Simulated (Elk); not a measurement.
# NaCl (Fm-3m): optical spectra by all-electron TDDFT kernels and BSE

Wanted: ε₂ and ε(0) of NaCl (Fm-3m) at five levels, with cost.

Program: Elk 11.2.3 (patched build). Level of theory: PBE with a scissors shift, linear response and BSE, all-electron APW+lo. Results are calculated unless marked as measured.

The database entry behind the starting cell differs from later determinations by our own check (an axis about 0.4 % short against later determinations), so it need not match the best structure at ambient conditions.

## 1. Starting point

The structure is cubic, space group Fm-3m (No. 225). The conventional cell has a = 5.620 Å, b = 5.620 Å, c = 5.620 Å, α = 90.00°, β = 90.00°, γ = 90.00°. Nearest to Na lie 6 Cl at 2.81 Å. Cl has 6 Na at 2.81 Å nearest. Farther neighbours and most contacts between anions are not listed.

The cell and positions come from the Crystallography Open Database and are kept as given unless a step says otherwise.

## 2. Ground state

Contents of elk.in:

```
tasks
  0

xctype
  20

rgkmax
  8.5

gmaxvr
  18.0

lmaxapw
  10

lmaxo
  8

nxlo
  2

lorbcnd
  .true.

autolinengy
  .true.

tshift
  .false.

ngridk
  6 6 6

swidth
  0.0005

maxscl
  80

sppath
  './'

avec
  0.0000000000 5.3101304102 5.3101304102
  5.3101304102 0.0000000000 5.3101304102
  5.3101304102 5.3101304102 0.0000000000

atoms
  2
  'Na.in'
  1
  0.0000000000 0.0000000000 0.0000000000
  'Cl.in'
  1
  0.5000000000 0.5000000000 0.5000000000
```

Launch:

```console
$ OMP_NUM_THREADS=8 elk > log
```

Numbers of over 12 decimals in the logs are rounded to 6 here.

Output:

```text
┌─────────────────────────┐
│ Elk code version 11.2.3 │
└─────────────────────────┘

All units are atomic (Hartree, Bohr, etc.)

┌─────────────────────────────────────────────────┐
│ Ground-state run starting from atomic densities │
└─────────────────────────────────────────────────┘

Lattice vectors :
   0.000000000       5.310130410       5.310130410
   5.310130410       0.000000000       5.310130410
   5.310130410       5.310130410       0.000000000

Reciprocal lattice vectors :
 -0.5916225047      0.5916225047      0.5916225047
  0.5916225047     -0.5916225047      0.5916225047
  0.5916225047      0.5916225047     -0.5916225047

Unit cell volume      :    299.4646449
Brillouin zone volume :   0.8283121820

Muffin-tin inner radius fraction :   0.1000000000E-01

Nuclei treated as point charges

Species : 1 (Na)
 parameters loaded from : Na.in
 name : sodium
 nuclear charge    :   -11.00000000
 electronic charge :    11.00000000
 atomic mass :    41907.78703
 muffin-tin radius :    2.200000000
 number of radial points in muffin-tin :    793
 inner part over the whole radius :   0.9883648912E-02
 number on inner part of muffin-tin    :    551
 approximate nuclear radius :   0.5574345702E-04
 number of mesh points to nuclear radius :    238
 atomic positions (lattice), magnetic fields (Cartesian) :
  1 :   0.00000000  0.00000000  0.00000000    0.00000000  0.00000000  0.00000000

Species : 2 (Cl)
 parameters loaded from : Cl.in
 name : chlorine
 nuclear charge    :   -17.00000000
 electronic charge :    17.00000000
 atomic mass :    64626.86550
 muffin-tin radius :    2.200000000
 number of radial points in muffin-tin :    793
 inner part over the whole radius :   0.9992010025E-02
 number on inner part of muffin-tin    :    555
 approximate nuclear radius :   0.6305718926E-04
 number of mesh points to nuclear radius :    253
 atomic positions (lattice), magnetic fields (Cartesian) :
  1 :   0.50000000  0.50000000  0.50000000    0.00000000  0.00000000  0.00000000

Total number of atoms per unit cell :    2
Total muffin-tin volume :    89.20447620
 ratio of muffin-tin to unit cell volume :   0.2978798256

Spin treatment :
 spin-unpolarised

Number of Bravais lattice symmetries :   48
Number of crystal symmetries         :   48
Crystal has inversion symmetry
Real symmetric eigensolver will be used

k-point grid :      6     6     6
k-point offset :    0.000000000       0.000000000       0.000000000
k-point set is reduced with full crystal symmetry group
Total number of k-points :       16

Muffin-tin radius times maximum |G+k| :    8.500000000
 using average radius
Maximum |G+k| for APW functions       :    3.863636364
Maximum (1/2)|G+k|²                   :    7.463842975
Maximum |G| for potential and density :    18.00000000
Constant for pseudocharge density :   10
 order of it for each species :   17  17
[...]
│ Loop number : 1 │
└─────────────────┘

Energies :
 Fermi                       :    -0.129863
 sum of occupied eigenvalues :     -347.90623538382
 electron kinetic            :      627.15678442066
 core electron kinetic       :      557.79062328411
 Coulomb                     :     -1208.7896386305
 Coulomb potential           :     -916.48498734248
 nuclear-nuclear             :     -107.68820031835
 electron-nuclear            :     -1287.9165512727
 Hartree                     :      186.81511296047
 Madelung                    :     -750.54714495930
 xc potential                :     -58.578032461998
 exchange                    :     -41.643406511125
 correlation                 :     -1.060527
 electron entropic           :    -0.10336823265533E-11
 total energy                :     -624.33678761485

Difference between fixed linearisation and Fermi energies (dlefe) :  -0.3904133012E-01

Density of states at Fermi energy :   0.1999589949E-06
 (states/Hartree/unit cell)

Estimated indirect band gap :   0.2074745142
 from k-point 1 to k-point 1
Estimated direct band gap   :   0.2074745142
 at k-point 1

Charges :
 core                        :    12.00000000
 valence                     :    16.00000000
 interstitial                :    2.180116103
 muffin-tins (core leakage)
  species : 1 (Na)
   atom 1                    :    10.01879880     ( -0.9715865623E-07)
  species : 2 (Cl)
   atom 1                    :    15.80108510     (  0.1482903949E-04)
 total in muffin-tins        :    25.81988390
 total calculated charge     :    27.99997715
 total charge                :    28.00000000
 error                       :   0.2284642120E-04

[... loops left out ...]

┌──────────────────┐
│ Loop number : 15 │
└──────────────────┘

Energies :
 Fermi                       :    -0.14833513173412E-01
 sum of occupied eigenvalues :     -344.92928959389
 electron kinetic            :      626.53818945157
 core electron kinetic       :      557.54028781972
 Coulomb                     :     -1207.9764317754
 Coulomb potential           :     -916.40271815440
 nuclear-nuclear             :     -107.68820031835
 electron-nuclear            :     -1286.2804233727
 Hartree                     :      185.99219191562
 Madelung                    :     -749.77507269820
 xc potential                :     -55.064760891057
 exchange                    :     -41.571055898814
 correlation                 :     -1.060010
 electron entropic           :    -0.10311381658245E-11
 total energy                :     -624.06930836001

Difference between fixed linearisation and Fermi energies (dlefe) :  -0.4207945436E-01

Density of states at Fermi energy :   0.1999615427E-06
 (states/Hartree/unit cell)

Estimated indirect band gap :   0.1891809156
 from k-point 1 to k-point 1
Estimated direct band gap   :   0.1891809156
 at k-point 1

Charges :
 core                        :    12.00000000
 valence                     :    16.00000000
 interstitial                :    2.258131545
 muffin-tins (core leakage)
  species : 1 (Na)
   atom 1                    :    10.03597932     ( -0.9715865668E-07)
  species : 2 (Cl)
   atom 1                    :    15.70588913     (  0.1521241956E-04)
 total in muffin-tins        :    25.74186846
 total calculated charge     :    27.99997711
 total charge                :    28.00000000
 error                       :   0.2289491674E-04

┌──────────────────────────────┐
│ Self-consistent loop stopped │
└──────────────────────────────┘

Wrote STATE.OUT
```

Wall time 6.7 s (8 threads of Arm Neoverse V2, shared host); peak memory 0.2 GiB.

Gap 5.15 eV, least direct gap 5.15 eV on this mesh.

## 3. TB09 potential

The TB09 potential is fitted to give wider gaps than a GGA at the cost of a density functional; the difference of the two least direct gaps sets the scissors shift.

elk.in, as its differences from that of step 2:

```diff
@@ -4,3 +4,3 @@
 xctype
-  20
+  100 208 12
 
@@ -18,9 +18,3 @@
 
-nxlo
-  2
-
 lorbcnd
-  .true.
-
-autolinengy
   .true.
@@ -37,3 +31,12 @@
 maxscl
-  80
+  35
+
+mixtype
+  3
+
+epspot
+  1.e-5
+
+epsengy
+  1.0
```

Launch:

```console
$ OMP_NUM_THREADS=8 elk > log
```

Output:

```text
┌─────────────────────────┐
│ Elk code version 11.2.3 │
└─────────────────────────┘

All units are atomic (Hartree, Bohr, etc.)

┌─────────────────────────────────────────────────┐
│ Ground-state run starting from atomic densities │
└─────────────────────────────────────────────────┘

Lattice vectors :
   0.000000000       5.310130410       5.310130410
   5.310130410       0.000000000       5.310130410
   5.310130410       5.310130410       0.000000000

Reciprocal lattice vectors :
 -0.5916225047      0.5916225047      0.5916225047
[...]
valence                     :    16.00000000
 interstitial                :    2.043674254
 muffin-tins (core leakage)
  species : 1 (Na)
   atom 1                    :    10.01462764     ( -0.9715865712E-07)
  species : 2 (Cl)
   atom 1                    :    15.94169811     (  0.1449488007E-04)
 total in muffin-tins        :    25.95632575
 total calculated charge     :    27.99997593
 total charge                :    28.00000000
 error                       :   0.2406754332E-04

Tran-Blaha '09 constant c :    1.408807002

┌──────────────────────────────┐
│ Self-consistent loop stopped │
└──────────────────────────────┘

Wrote STATE.OUT
[key lines of the parts left out:]
total energy                :     -581.03227645889
```

Run time: 22 s. Hardware: 8 threads; peak memory 0.22 GiB.

Gap 8.38 eV, least direct gap 8.38 eV on this mesh. The potential's own target was not met, but the gap had settled. The shift taken is 3.233 eV.

## 4. Shifted mesh for spectra

Spectra converge faster on a mesh shifted off the symmetry points, so the states are solved again there.

elk.in, as its differences from that of step 3:

```diff
@@ -4,3 +4,3 @@
 xctype
-  100 208 12
+  20
 
@@ -18,3 +18,9 @@
 
+nxlo
+  2
+
 lorbcnd
+  .true.
+
+autolinengy
   .true.
@@ -25,3 +31,3 @@
 ngridk
-  6 6 6
+  4 4 4
 
@@ -31,12 +37,9 @@
 maxscl
-  35
+  80
 
-mixtype
-  3
+vkloff
+  0.05 0.15 0.25
 
-epspot
-  1.e-5
-
-epsengy
-  1.0
+nempty
+  10
```

Launch:

```console
$ OMP_NUM_THREADS=8 elk > log
```

Output:

```text
┌─────────────────────────┐
│ Elk code version 11.2.3 │
└─────────────────────────┘

All units are atomic (Hartree, Bohr, etc.)

┌─────────────────────────────────────────────────┐
│ Ground-state run starting from atomic densities │
└─────────────────────────────────────────────────┘

Lattice vectors :
   0.000000000       5.310130410       5.310130410
   5.310130410       0.000000000       5.310130410
   5.310130410       5.310130410       0.000000000

Reciprocal lattice vectors :
 -0.5916225047      0.5916225047      0.5916225047
[...]
Charges :
 core                        :    12.00000000
 valence                     :    16.00000000
 interstitial                :    2.257883401
 muffin-tins (core leakage)
  species : 1 (Na)
   atom 1                    :    10.03593975     ( -0.9715865534E-07)
  species : 2 (Cl)
   atom 1                    :    15.70617685     (  0.1521309211E-04)
 total in muffin-tins        :    25.74211660
 total calculated charge     :    27.99997874
 total charge                :    28.00000000
 error                       :   0.2126427626E-04

┌──────────────────────────────┐
│ Self-consistent loop stopped │
└──────────────────────────────┘

Wrote STATE.OUT
[key lines of the parts left out:]
total energy                :     -624.06927473434
```

Run time: 15 s. Hardware: 8 threads; peak memory 0.21 GiB; 87 s of CPU time.

Gap 5.27 eV, least direct gap 5.27 eV on this mesh.

## 5. Independent particles

The simplest spectrum: a sum over transitions, no local fields.

elk.in, as its differences from that of step 4:

```diff
@@ -1,3 +1,4 @@
 tasks
-  0
+  120
+  121
 
@@ -33,8 +34,2 @@
 
-swidth
-  0.0005
-
-maxscl
-  80
-
 vkloff
@@ -44,2 +39,20 @@
   10
+
+swidth
+  0.00551
+
+scissor
+  0.11882
+
+gmaxrf
+  2.5
+
+wplot
+  347 100 0
+  0.0 0.6387
+
+optcomp
+  1 1
+  2 2
+  3 3
```

Launch:

```console
$ OMP_NUM_THREADS=8 elk > log
```

Output:

```text
┌─────────────────────────────────┐
│ Elk code version 11.2.3 started │
└─────────────────────────────────┘

Info(readinput): the functional depends on the density's gradient
 muffin-tin radial points multiplied by    2.00000
 (not where nrmtscf is given)

┌────────────────────┐
│ Current task : 120 │
└────────────────────┘

Info(genpmat): 1 of 64 k-points
Info(genpmat): 7 of 64 k-points
[... further progress lines ...]

Info(writepmat):
 momentum matrix elements written to file PMAT.OUT

┌────────────────────┐
│ Current task : 121 │
└────────────────────┘
Info(dielectric): 1 of 64 k-points
Info(dielectric): 2 of 64 k-points
[... further progress lines ...]

Info(dielectric):
 dielectric tensor written to EPSILON_ij.OUT
 optical conductivity written to SIGMA_ij.OUT
 for components
  i = 1, j = 1
  i = 2, j = 2
  i = 3, j = 3

┌──────────────────┐
│ Elk code stopped │
└──────────────────┘
```

It took 1.1 s on 8 threads; peak memory 0.11 GiB; 4.2 s of CPU time.

ε(0) = 2.32, tallest peak 6.68 at 11.92 eV.

## 6. RPA with local fields

Local fields come in through the Hartree kernel.

elk.in, as its differences from that of step 5:

```diff
@@ -1,4 +1,3 @@
 tasks
-  120
-  121
+  320
 
@@ -47,3 +46,3 @@
 gmaxrf
-  2.5
+  1.5
 
@@ -57,2 +56,5 @@
   3 3
+
+fxctype
+  1
```

Launch:

```console
$ OMP_NUM_THREADS=8 elk > log
```

Output:

```text
┌─────────────────────────────────┐
│ Elk code version 11.2.3 started │
└─────────────────────────────────┘

Info(readinput): the functional depends on the density's gradient
 muffin-tin radial points multiplied by    2.00000
 (not where nrmtscf is given)

┌────────────────────┐
│ Current task : 320 │
└────────────────────┘
Info(tddftlr): 1 of 64 k-points
Info(tddftlr): 8 of 64 k-points
[... further progress lines ...]

Info(tddftlr):
 Dielectric tensor written to EPSILON_TDDFT_ij.OUT
 Inverse written to EPSINV_TDDFT_ij.OUT
 Macroscopic part written to EPSM_TDDFT_ij.OUT
 for components
  i = 1, j = 1
  i = 2, j = 2
  i = 3, j = 3

 Faraday angle parameters Δδ and Δβ written to FARADAY.OUT
 MOKE Kerr angle written to KERR_TDDFT.OUT
 Magnetic linear dichroism (MLD) spectrum written to MLD.OUT

 Note that the q-vector is zero and therefore the head of the
 tensor is a 3 × 3 matrix and the wings are 3 × ngrf matrices

┌──────────────────┐
│ Elk code stopped │
└──────────────────┘
```

The job ended after 2.9 s (8 threads; peak memory 0.16 GiB).

ε(0) = 2.05, tallest peak 4.41 at 11.97 eV.

## 7. Bootstrap kernel

The bootstrap kernel is long-ranged and tied to the screening, and can bind an exciton.

elk.in, as its differences from that of step 6:

```diff
@@ -58,3 +58,3 @@
 fxctype
-  1
+  210
```

Launch:

```console
$ OMP_NUM_THREADS=8 elk > log
```

Output:

```text
┌─────────────────────────────────┐
│ Elk code version 11.2.3 started │
└─────────────────────────────────┘

Info(readinput): the functional depends on the density's gradient
 muffin-tin radial points multiplied by    2.00000
 (not where nrmtscf is given)

┌────────────────────┐
│ Current task : 320 │
└────────────────────┘
Info(tddftlr): 1 of 64 k-points
Info(tddftlr): 2 of 64 k-points
[... further progress lines ...]
Info(tddftlr): done 10 bootstrap iterations
 head of matrix v⁻¹⸍² f_xc v⁻¹⸍² :   0.2974239416
  multiplied by -4π gives α :   -3.737539480
Info(tddftlr): done 20 bootstrap iterations
 head of matrix v⁻¹⸍² f_xc v⁻¹⸍² :   0.2972102345
  multiplied by -4π gives α :   -3.734853957

Info(tddftlr):
 Dielectric tensor written to EPSILON_TDDFT_ij.OUT
 Inverse written to EPSINV_TDDFT_ij.OUT
 Macroscopic part written to EPSM_TDDFT_ij.OUT
 for components
  i = 1, j = 1
  i = 2, j = 2
  i = 3, j = 3

 Faraday angle parameters Δδ and Δβ written to FARADAY.OUT
 MOKE Kerr angle written to KERR_TDDFT.OUT
 Magnetic linear dichroism (MLD) spectrum written to MLD.OUT

 Note that the q-vector is zero and therefore the head of the
 tensor is a 3 × 3 matrix and the wings are 3 × ngrf matrices

┌──────────────────┐
│ Elk code stopped │
└──────────────────┘
```

Elapsed: 3 s, on 8 threads; peak memory 0.16 GiB.

ε(0) = 2.42, tallest peak 6.78 at 9.57 eV.

## 8. Adiabatic LDA kernel

A local kernel lacks the 1/q² term that binds excitons in a solid.

elk.in, as its differences from that of step 7:

```diff
@@ -58,3 +58,3 @@
 fxctype
-  210
+  3
```

Launch:

```console
$ OMP_NUM_THREADS=8 elk > log
```

Output:

```text
┌─────────────────────────────────┐
│ Elk code version 11.2.3 started │
└─────────────────────────────────┘

Info(readinput): the functional depends on the density's gradient
 muffin-tin radial points multiplied by    2.00000
 (not where nrmtscf is given)

┌────────────────────┐
│ Current task : 320 │
└────────────────────┘
Info(tddftlr): 1 of 64 k-points
Info(tddftlr): 2 of 64 k-points
[... further progress lines ...]

Info(tddftlr):
 Dielectric tensor written to EPSILON_TDDFT_ij.OUT
 Inverse written to EPSINV_TDDFT_ij.OUT
 Macroscopic part written to EPSM_TDDFT_ij.OUT
 for components
  i = 1, j = 1
  i = 2, j = 2
  i = 3, j = 3

 Faraday angle parameters Δδ and Δβ written to FARADAY.OUT
 MOKE Kerr angle written to KERR_TDDFT.OUT
 Magnetic linear dichroism (MLD) spectrum written to MLD.OUT

 Note that the q-vector is zero and therefore the head of the
 tensor is a 3 × 3 matrix and the wings are 3 × ngrf matrices

┌──────────────────┐
│ Elk code stopped │
└──────────────────┘
```

The job ended after 3.8 s (8 threads; peak memory 0.16 GiB; 18 s of CPU time).

ε(0) = 2.14, tallest peak 4.99 at 11.97 eV.

## 9. Inverse dielectric matrix

The static inverse dielectric matrix screens the electron-hole attraction in the next steps.

elk.in, as its differences from that of step 8:

```diff
@@ -1,3 +1,3 @@
 tasks
-  320
+  180
 
@@ -46,3 +46,3 @@
 gmaxrf
-  1.5
+  2.5
 
@@ -56,5 +56,2 @@
   3 3
-
-fxctype
-  3
```

Launch:

```console
$ OMP_NUM_THREADS=8 elk > log
```

Output:

```text
┌─────────────────────────────────┐
│ Elk code version 11.2.3 started │
└─────────────────────────────────┘

Info(readinput): the functional depends on the density's gradient
 muffin-tin radial points multiplied by    2.00000
 (not where nrmtscf is given)

┌────────────────────┐
│ Current task : 180 │
└────────────────────┘

Info(epsinv): 1 of 8 q-points
Info(epsinv): 2 of 8 q-points
[... further progress lines ...]

Info(writeepsinv):
 inverse RPA dielectric function, ϵ⁻¹(G,G',q,w), written to EPSINV.OUT

┌──────────────────┐
│ Elk code stopped │
└──────────────────┘
```

Run time: 17 s. Hardware: 8 threads; peak memory 0.16 GiB; 2.1 min of CPU time.

## 10. BSE

Light makes an electron and a hole together. The Bethe-Salpeter equation adds their screened attraction and their exchange, in a window of bands around the gap.

elk.in, as its differences from that of step 9:

```diff
@@ -1,3 +1,5 @@
 tasks
-  180
+  185
+  186
+  187
 
@@ -57,2 +59,8 @@
 
+nvbse
+  3
+
+ncbse
+  3
+
 sppath
```

Launch:

```console
$ OMP_NUM_THREADS=8 elk > log
```

Output:

```text
┌─────────────────────────────────┐
│ Elk code version 11.2.3 started │
└─────────────────────────────────┘

Info(readinput): the functional depends on the density's gradient
 muffin-tin radial points multiplied by    2.00000
 (not where nrmtscf is given)

┌────────────────────┐
│ Current task : 185 │
└────────────────────┘

Info(writehmlbse): setting up BSE Hamiltonian matrix
Info(hmlxbse): 1 of 64 k-points
Info(hmlxbse): 8 of 64 k-points
[... further progress lines ...]

Info(writehmlbse): BSE Hamiltonian matrix written to HMLBSE.OUT

┌────────────────────┐
│ Current task : 186 │
└────────────────────┘
Info(writeevbse): diagonalising the BSE Hamiltonian matrix

Info(writeevbse):
 BSE eigenvectors and eigenvalues written to EVBSE.OUT
 BSE eigenvalues written to EIGVAL_BSE.OUT

┌────────────────────┐
│ Current task : 187 │
└────────────────────┘

Info(dielectric_bse):
 dielectric tensor written to EPSILON_BSE_ij.OUT
 for components
  i = 1, j = 1
  i = 2, j = 2
  i = 3, j = 3

┌──────────────────┐
│ Elk code stopped │
└──────────────────┘
```

Elapsed: 18 s, on 8 threads; peak memory 0.23 GiB; 2.6 min of CPU time.

ε(0) = 2.22, tallest peak 6.43 at 8.06 eV; lowest state 7.052 eV.

The ε₂, BSE has structure finer than the step of the table below, so its rows give means over 0.5 eV, whole bins alone (the curve runs from 0 to 17.3 eV). Peaks (eV: height): 7.06: 6.25, 8.06: 6.43, 9.52: 3.23, 10.17: 4.93.

Broadening 0.15 eV; scissors 3.23 eV from TB09; shifted mesh; transition window only; mean of xx, yy and zz. Limits: finite bands, cutoff and mesh; coarse k mesh; exciton not shown settled in the k mesh. The ε₂, BSE by photon energy; means over each step:

photon energy (eV), ε₂, BSE and a bar:
```
      0.5       0.00 
      1.0       0.00 
      1.5       0.01 
      2.0       0.01 
      2.5       0.01 
      3.0       0.02 
      3.5       0.02 
      4.0       0.03 
      4.5       0.04 
      5.0       0.06 
      5.5       0.10 #
      6.0       0.19 #
      6.5       0.58 ####
      7.0       3.90 #############################
      7.5       1.49 ###########
      8.0       4.09 ##############################
      8.5       2.01 ###############
      9.0       1.37 ##########
      9.5       2.51 ##################
     10.0       3.64 ###########################
     10.5       3.61 ##########################
     11.0       2.63 ###################
     11.5       2.13 ################
     12.0       2.14 ################
     12.5       2.01 ###############
     13.0       1.72 #############
     13.5       0.80 ######
     14.0       0.31 ##
     14.5       0.13 #
     15.0       0.07 
     15.5       0.04 
     16.0       0.03 
     16.5       0.03 
     17.0       0.02
```

(Part 1 of 2 ends here.)

[Paths, hosts, dates, memory and timing lines, banners, echoed tables and standing remarks are left out of the program output.]

[Logs are printed without paths, hosts, clocks, repeated set-up lines and the standing remarks that a program may print on its own settings, such as how far it seeks lower states.]

[Runs of the session that timed out or met a known fault of the program may be left out.]

[Hosts, paths, dates, database ids (printed as entryN), source tags and the programs' standing remarks are cut or masked in the printed files.]
